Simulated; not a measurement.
# V_N-Pt_Ga (+1) in a 54-atom cell of GaN (F-43m), part 2 of 2

Wanted: the geometry of V_N-Pt_Ga at charge +1 in GaN (F-43m), and the states that it brings. We take a cell of 54 host atoms with 1 site emptied and Pt put on another atom's site.

Plane-wave PAW DFT, r2SCAN; relaxation and single points of a defect supercell at fixed charge in a uniform background.

So far: The starting structure; Relaxation, r2SCAN.

## 3. Levels and charges at this geometry

Level of this step: plane-wave PAW DFT, r2SCAN; single point of a charged defect supercell on the structure relaxed with r2SCAN; PAW set soft_1.

This run also reports how far each state near the gap is spread, and the spin density at the nuclei.

qp1_M1.point/input.yaml reads:

```yaml
crystal:
  checkpoint: "../qp1_M1.relax.run"
  host: checkpoint
total_charge: 1
basis:
  ecutwfc: 500
  xc_grid: 2
hamiltonian:
  xc: r2scan
  pseudopotentials: { kind: paw, paw: { folder: soft_1 } }
kpoints:
  mp_grid: { grid: [2, 2, 2], shift: [0.5, 0.5, 0.5] }
magnetization:
  spin_polarized: true
  initial_magnetization: 1
  spin_locking: { lock_magnetization: hard }
scf:
  occupations: { method: fixed }
  max_iter: 80
output:
  forces: true
  eigenvalues: true
  charged_corrections:
    epsilon: 6.0
    static_epsilon: 10.56
    defect_position: [0.375, 0.375, 0.541667]
  eigenstates: { localisation: true }
  populations: true
  efg: {}
  band_densities: [{ bands: [v1, v1] }, { bands: [c1, c1] }]
  write_density: true
  write_potential: true
  volumetric_format: npy
checkpoint:
  read: "../qp1_M1.relax.run"
  write: "../qp1_M1.point.run"
  compress: false
  write_wavefunctions: false
  write_every: 100000
```

Command:

```sh
$ dft run input.yaml --threads 4 --pin off --max-ram 15073MiB --backend cpu --events-out ev --progress --plain --runs-dir out
```

Numbers of over 12 decimals in the logs are rounded to 6 here.

What it wrote:

```text
[...]
crystal.checkpoint: the structure is that of <dir>, a `relax` run, at its step 12: its result, under r2scan at a charge of 1 e; 53 atoms read, 0 with a starting moment; crystal.structure_sha256 for this input is
Pt: output.efg is read without spin–orbit coupling, which moves field gradients at and beside such atoms by some per cent and up to a factor of two; PAW files take it under magnetization.noncollinear and magnetization.spin_orbit
[...]
Crystal: 53 atoms, lattice volume = 614.353 Å³
Basis set: ecut = 500 eV, 15593 PW (Γ), exchange–correlation on 144×144×144 points (8 copies of the dense FFT grid, shifted against one another)
Bands: 296, of which v1, the nominal top of the filled ones, is band 243 counted from 1 (242 counted from 0)
Symmetry: 1 space group operations
[...]
k-points: 4 of 8 (time reversal used)
[...]
Stability of the state it starts from, as read at its close in the collinear treatment: not read, because the mixer in use, unlike msr1, does not test its closes by its own steps (another_mixer); its run was given moments
Starting moments: Σ|m| = 1 μB on 53 of 53 sites; this step starts from the density that it was given
[...]
SCF iter   1: F=—  HF=-121129.575037 eV  |F-HF|=—  |Δ(HF+E_count)|=         —  Δρ=8.70e-7 (↑8.59e-7 ↓8.70e-7)  dr2=1.48e-8  dr2_τ=1.09e-10  dr2_m=1.20e-11  M=1.000 μB ∫|m|=2.461 μB  β_m=1.20  ethr=9.63e-12  ⟨swp⟩=3.0  Hψ=5859  notcnv=0
[...]
SCF iter   2: F=-121129.575037 eV  HF=-121129.575037 eV  |F-HF|=1.19e-9  |Δ(HF+E_count)|=   2.37e-9  Δρ=6.71e-7 (↑6.67e-7 ↓6.71e-7)  dr2=9.13e-9  dr2_τ=6.01e-11  dr2_m=1.83e-12  M=1.000 μB ∫|m|=2.461 μB  ethr=3.04e-12  ⟨swp⟩=5.0  Hψ=10160  notcnv=0
SCF 1 converged in 2 iterations: F = -121129.575037 eV  dr2 = 9.13e-9
[...]
this state was not tested for a lower state beside it, because the mixer in use, unlike msr1, does not test its closes by its own steps (another_mixer; see scf.mixing.algorithm and scf.lower_state_search)
SCF converged after 2 iterations
Magnetization: 1.0000 μB (243.0000 up, 242.0000 down)
Absolute magnetization: 2.4950 μB (∫|ρ↑−ρ↓|, with the PAW one-centre terms)
[...]
Per-site moments (μB) at R_I (Å): [(4.923879247170419e-6, 0.802583), (0.000423775, 0.799556), (6.960526210640918e-5, 0.800384), [... 50 left out ...]
Free energy (F): -121129.575037 eV
[...]
Internal energy: -121129.575037 eV  (E = F + TS)
E sigma→0 (E₀):  -121129.575037 eV
Fermi energy:    9.832102 (↑ 9.832102, ↓ 9.812350) eV
[...]
--- Forces (eV/Å), atoms counted from 1 ---
  atom   1  Ga    -0.00000098     0.00010388    -0.00000572
  atom   2  N     -0.00007951    -0.00003684     0.00023183
  [... 9 atoms left out ...]
  atom  12  N      0.00049549    -0.00057805    -0.00070221
  [... 9 atoms left out ...]
  atom  22  N      0.00025262    -0.00006060     0.00008527
  atom  23  Ga     0.00009910    -0.00000376     0.00014686
  atom  24  N     -0.00000651    -0.00004394    -0.00014625
  [... 2 atoms left out ...]
  atom  27  Ga    -0.00011366    -0.00037136    -0.00016423
  atom  28  Pt    -0.00007234     0.00095696     0.00022824
  atom  29  N      0.00002267     0.00003433    -0.00018075
  [... 2 atoms left out ...]
  atom  32  Ga     0.00003616    -0.00016434    -0.00006443
  [... 6 atoms left out ...]
  atom  39  N     -0.00044011     0.00028951     0.00012873
  [... 4 atoms left out ...]
  atom  44  Ga     0.00060458    -0.00042581    -0.00060670
  [... 9 atoms left out ...]
  max |Σ_I F_I| component: 7.16e-4 eV/Å
--- PAW observables at the nuclei: V_zz in 10²¹ V/m², potentials from the cell's mean, atoms counted from 1 ---
  [... 22 lines on atoms farther from the defect left out ...]
  atom  12  N  V_zz =    +4.679616   η = 0.0414   by run symmetry: allowed
            electrostatic potential = -517.605209 V   contact ρ = 1413.565007 e/Å³   contact ρ_s (e/Å³): all electrons +0.779176, valence +1.043861
  [... 18 lines on atoms farther from the defect left out ...]
  atom  22  N  V_zz =    +1.169962   η = 0.2402   by run symmetry: allowed
[...]
atom  23  Ga V_zz =    -1.342371   η = 0.5417   by run symmetry: allowed
[...]
atom  24  N  V_zz =    +4.960364   η = 0.0162   by run symmetry: allowed
[...]
atom  27  Ga V_zz =   +12.204522   η = 0.1549   by run symmetry: allowed
[...]
atom  28  Pt V_zz =    +6.536502   η = 0.5796   by run symmetry: allowed
[...]
atom  29  N  V_zz =    +4.642438   η = 0.0303   by run symmetry: allowed
[...]
atom  32  Ga V_zz =   +12.190256   η = 0.1613   by run symmetry: allowed
[...]
atom  39  N  V_zz =    +1.259679   η = 0.2256   by run symmetry: allowed
[...]
atom  44  Ga V_zz =   +12.484893   η = 0.1488   by run symmetry: allowed
[...]
--- Charged-cell corrections in eV (Makov–Payne, q = +1.000 e, ε = 6.000 of the electrons, 10.560 with the ions) ---
[...]
E_corr1          = +0.407697  (monopole, q²α_M/2εL)
  F Makov-Payne    = n/a  (the rows are of the electrons' constant alone; dft place-levels tells what screens the charge)
[...]
--- Band table (eV; the first three rows and the last of 8) ---
[...]
[... further k-points left out ...]
--- Löwdin populations: 53 sites ---
  site symbol       q [e]    m [muB]
     0     Ga     12.1480    -0.0002
     1      N      5.7965     0.0006
  [... 9 atoms left out ...]
    11      N      5.7328     0.2985
  [... 9 atoms left out ...]
    21      N      5.7825     0.0545
    22     Ga     12.1653     0.0059
    23      N      5.7251    -0.2157
  [... 2 atoms left out ...]
    26     Ga     12.3446     0.1285
    27     Pt     17.1698     0.2709
    28      N      5.7328     0.3118
  [... 2 atoms left out ...]
    31     Ga     12.3480    -0.1281
  [... 6 atoms left out ...]
    38      N      5.7812     0.0491
  [... 4 atoms left out ...]
    43     Ga     12.3408     0.1197
  [... 9 atoms left out ...]
  spilling = 0.001786 (of n_electrons = 485.000000)
--- Band densities, each state counted as filled ---
  window                                       electrons  max residual (eV)  cut levels
  bands: [v1, v1]                    1.000000 + 1.000000             1.4e-5           0
  bands: [c1, c1]                    1.000000 + 1.000000             1.4e-5           0
```

Run time: 2.1 min. Hardware: 4 threads of Arm Neoverse V2, shared host; peak memory 4.8 GiB; 7.8 min of CPU time.

From eigenstates.tsv, first k-point; energies on the run's zero. The participation number counts the atoms that a state is spread over, of 53; bands count from 0.

| spin | band | energy (eV) | occupation | participation | largest share on | share |
| --- | --- | --- | --- | --- | --- | --- |
| down | 236 | 8.909 | 1.00 | 19.0 | Pt28 | 0.16 |
| down | 237 | 9.038 | 1.00 | 33.1 | N29 | 0.07 |
| down | 238 | 9.055 | 1.00 | 25.1 | Pt28 | 0.10 |
| down | 239 | 9.364 | 1.00 | 19.9 | Pt28 | 0.15 |
| down | 240 | 9.451 | 1.00 | 29.8 | N29 | 0.06 |
| down | 241 | 9.528 | 1.00 | 24.7 | Pt28 | 0.13 |
| down | 242 | 10.290 | 0.00 | 7.7 | Pt28 | 0.30 |
| down | 243 | 10.553 | 0.00 | 6.4 | Pt28 | 0.32 |
| down | 244 | 12.655 | 0.00 | 51.4 | Ga27 | 0.03 |
| down | 245 | 13.720 | 0.00 | 19.5 | Ga27 | 0.14 |
| down | 246 | 13.977 | 0.00 | 16.1 | Ga32 | 0.15 |
| up | 237 | 8.999 | 1.00 | 31.2 | N29 | 0.07 |
| up | 238 | 9.007 | 1.00 | 34.5 | N29 | 0.06 |
| up | 239 | 9.332 | 1.00 | 19.1 | Pt28 | 0.16 |
| up | 240 | 9.423 | 1.00 | 30.7 | N41 | 0.05 |
| up | 241 | 9.479 | 1.00 | 27.5 | Pt28 | 0.11 |
| up | 242 | 9.629 | 1.00 | 8.3 | Pt28 | 0.27 |
| up | 243 | 10.306 | 0.00 | 6.5 | Pt28 | 0.31 |
| up | 244 | 12.620 | 0.00 | 50.7 | Ga27 | 0.04 |
| up | 245 | 13.557 | 0.00 | 17.0 | Ga27 | 0.16 |
| up | 246 | 13.918 | 0.00 | 15.1 | Ga44 | 0.17 |
| up | 247 | 14.073 | 0.00 | 20.8 | Ga32 | 0.12 |

Under r2SCAN at the first k-point of a 2×2×2 shifted mesh, the highest filled state is spin up, spread over 8 of 53 atoms, and the lowest empty one, 0.66 eV above it, is spin down, spread over 8 of 53 atoms.

Löwdin populations of the atoms near the centre, and their excess over far atoms of the same element, which can also hold differences between inequivalent host sites (the log counts sites from 0):

| atom | distance from the centre (Å) | electrons | excess |
| --- | --- | --- | --- |
| Pt28 | 0.46 | 17.170 | - |
| N24 | 2.45 | 5.725 | -0.071 |
| N12 | 2.45 | 5.733 | -0.063 |
| N29 | 2.45 | 5.733 | -0.063 |
| Ga27 | 2.47 | 12.345 | 0.195 |
| Ga44 | 2.47 | 12.341 | 0.191 |
| Ga32 | 2.47 | 12.348 | 0.198 |
| N22 | 3.33 | 5.783 | -0.013 |

The largest moments in the atoms' spheres: Pt28 0.21, N29 0.21, N12 0.20, N24 -0.13, N10 0.04, N22 0.04 μB.

Spin density in the ac plane at fractional y = 0.375, through the centre, with atoms of Ga and N and Pt within 0.45 Å of it.

Ten even steps from '_' (-0.07 e/Å³) to '@' (0.31 e/Å³), each cell a mean:
```
......................................................
......................................................
::..................::::::::......................::::
::::..................::::::::....................::::
--::::::::::....::::::::--::::......::::::::......::::
::::::**++::......::++**::::::::......::::::::......::
..::::++**::........--****::::..........::::::........
......::--::..::__....::--::..........................
........::..::##%%++@@--..::..........................
..........::::++##==##**--::..........................
..........::::------++::----::........................
............::--==--::::--==--::......................
::::::::....::::----::..::----::::..::::::::::........
::::::::::....::----::::::::--::::....::::::::::......
..::::::::::....::::::::::::::::::....::::::::::......
................::::::::::::::::::::..................
....................::::::::::::::::..................
......................::::......::....................
......................................................
......................................................
........................::............::..............
....................::::::................::::........
....................::::::................::::::......
........................::............................
```
Columns run along a (9.5 Å), rows up along c (9.5 Å). Atoms in or near the plane, at fractional coordinates: Ga at (0.00, 0.00), N at (0.08, 0.08), Ga at (0.00, 0.33), N at (0.08, 0.42), Ga at (0.00, 0.67), N at (0.08, 0.75), Ga at (0.33, 0.00), N at (0.41, 0.09), Ga at (0.33, 0.34), Pt at (0.36, 0.60), N at (0.42, 0.75), Ga at (0.67, 0.00), N at (0.75, 0.09), Ga at (0.67, 0.34) and more.

Valence density in the ac plane at fractional y = 0.375, through the centre, with atoms of Ga and N and Pt within 0.45 Å of it. It is the smooth field of the valence electrons, not physical close to the nuclei.

Ten steps, logarithmic in the rise over the least value, from '0' (0 e/Å³) to '9' (11 e/Å³), each cell a mean:
```
973222369963222259963222259
663110125653100124653100125
343200012343200012343200012
444310002344310012455320012
466531001456542112466642112
467653111356753223457753223
446654333345664455445654455
844443467644444479853443479
963222479985322359963222359
653111369998421124653100125
343200247998621012343200012
454311123677531112455320012
466532112344322112466642112
467753322222222223457753222
445654455321112355445654455
844443479731111369854444479
963222369852100248963222359
753110124643100024553110125
343200012343200012343200012
454320012455320012455320012
466542112466642112466642112
457753222457753323467753222
445654455445654456445654455
854444479743443479843443479
```
Columns run along a (9.5 Å), rows up along c (9.5 Å). Atoms in or near the plane, at fractional coordinates: Ga at (0.00, 0.00), N at (0.08, 0.08), Ga at (0.00, 0.33), N at (0.08, 0.42), Ga at (0.00, 0.67), N at (0.08, 0.75), Ga at (0.33, 0.00), N at (0.41, 0.09), Ga at (0.33, 0.34), Pt at (0.36, 0.60), N at (0.42, 0.75), Ga at (0.67, 0.00), N at (0.75, 0.09), Ga at (0.67, 0.34) and more.

Electrostatic potential energy in the ac plane at fractional y = 0.375, through the centre, with atoms of Ga and N and Pt within 0.45 Å of it. With pseudopotentials it is smooth inside the atoms' cores, unlike the true potential.

Values in eV, 13 rows by 16 columns, each cell a mean:
```
 26   3  11   9  10  28   7   9  12   5  22  15   5  12   7  16
  4   4  12  13  11   6   2   9  13  12   7   2   7  12  12   8
  1 -20   3  14  14  10 -16 -10  10   9  10 -12 -20   7   9   9
  5 -13 -11   9   1   2  -3 -18   1   5  12   1 -16  -2   3  13
 26   4  10   7 -28 -34 -18   8  10   7  31  17   6  11   5  26
  7   3  11  11 -11 -34 -35  -8  12  10   6   5   5  12  11   6
  2 -10   8  12  10  -2 -14  -1  10  11  11  -5  -6  11  12  12
  2 -23 -13   4   5   5  10  12   8   2   6  -4 -26  -4   3   6
 20   3   6   4  22  25   4  11   9   6  31  12   4   7   4  29
 17   3  11  11   6  13   2   9  12   7   9   9   4  12   9   8
  4   0  11  13  12   7  -4   8  13  12  10  -2   3  12  12  11
  1 -27  -9   8   5   6 -22 -22   7   5   6 -11 -29   1   6   6
 11  -2  -3   3  18  17   2  -3   4  10  24   5  -2   3   3  22
```
Columns run along a (9.5 Å; values clipped at the 3rd and 97th percentile), rows up along c (9.5 Å). Atoms in or near the plane, at fractional coordinates: Ga at (0.00, 0.00), N at (0.08, 0.08), Ga at (0.00, 0.33), N at (0.08, 0.42), Ga at (0.00, 0.67), N at (0.08, 0.75), Ga at (0.33, 0.00), N at (0.41, 0.09), Ga at (0.33, 0.34), Pt at (0.36, 0.60), N at (0.42, 0.75), Ga at (0.67, 0.00), N at (0.75, 0.09), Ga at (0.67, 0.34) and more.

From the caveats of place-levels on the r2SCAN run of this state at a 2×2×2 shifted mesh, each cut to its opening words:

- charge +1 (1 μB): it parts from the run at its places by a charge that spreads by about 1.4 Å along one vector (1.3 Å or more is wide), by its potential at epsilon 6, taken for [...]
- charge +1 (1 μB): its displacements don't fall off away from the defect: farther atoms stand 0.016 Å off the host's places
- charge +1 (1 μB): flagged: stability check not made

## 4. What came out

| Quantity | Value |
| --- | --- |
| charge | +1 |
| total moment | 1.00 μB, locked in the input |
| energy gained in the first finished relaxation of this state as set up | 2.00 eV, from the randomly displaced start |
| largest displacement from the ideal sites | 0.51 Å |
| atoms nearest to the centre | Pt 0.46, N 2.45, N 2.45, N 2.45, Ga 2.47, Ga 2.47, Ga 2.47 Å |
| correction by place-levels, image charge and alignment (r2SCAN) | 0.33 eV |
| highest filled state at the first k-point | spin up, spread over 8 of 53 atoms |
| lowest empty state at the first k-point | 0.66 eV above it, spin down, spread over 8 of 53 atoms |
| largest moment in an atom's sphere | 0.21 μB on Pt28; 2 others come within a tenth of that |

What this shows: At charge +1 the cell relaxes by 2.00 eV from its start (a figure that depends in part on that start) in its first finished relaxation; after the last one (r2SCAN) atoms stand up to 0.51 Å from the ideal sites; at the first k-point the highest filled state is spread over 8 of 53 atoms and the lowest empty one lies 0.66 eV above it. place-levels (r2SCAN) holds charge +1 at 1 μB, and puts (+2/+1) at -0.15 eV and (+1/0) at 0.19 eV above the valence top, with a gap of 2.17 eV. The energy fell by 2.000 eV from the randomly displaced start; against the sites as typed, Pt28 ends farthest off, by 0.51 Å, once the mean shift is taken out. Against a neutral run at the same places, place-levels reads the difference in charge as wide (1.44 Å where it is widest against the cell, wide from 1.35 Å); the carrier so read can be that of either run. Keep in mind: r2SCAN makes the gap too small and tends to spread out bound carriers; spin–orbit coupling, which can matter with heavy atoms, is left out.

[Logs are printed without paths, hosts, clocks, repeated set-up lines and the standing remarks that a program may print on its own settings, such as how far it seeks lower states.]

[Hosts, paths, dates, database ids (printed as entryN), source tags and the programs' standing remarks are cut or masked in the printed files.]

[A defect's name tells the site on which it was built; relaxed atoms can leave that site.]

[For some hosts the program warned that the k-mesh of the response run may be too coarse for force constants and the static dielectric constant; such warnings are not shown here.]
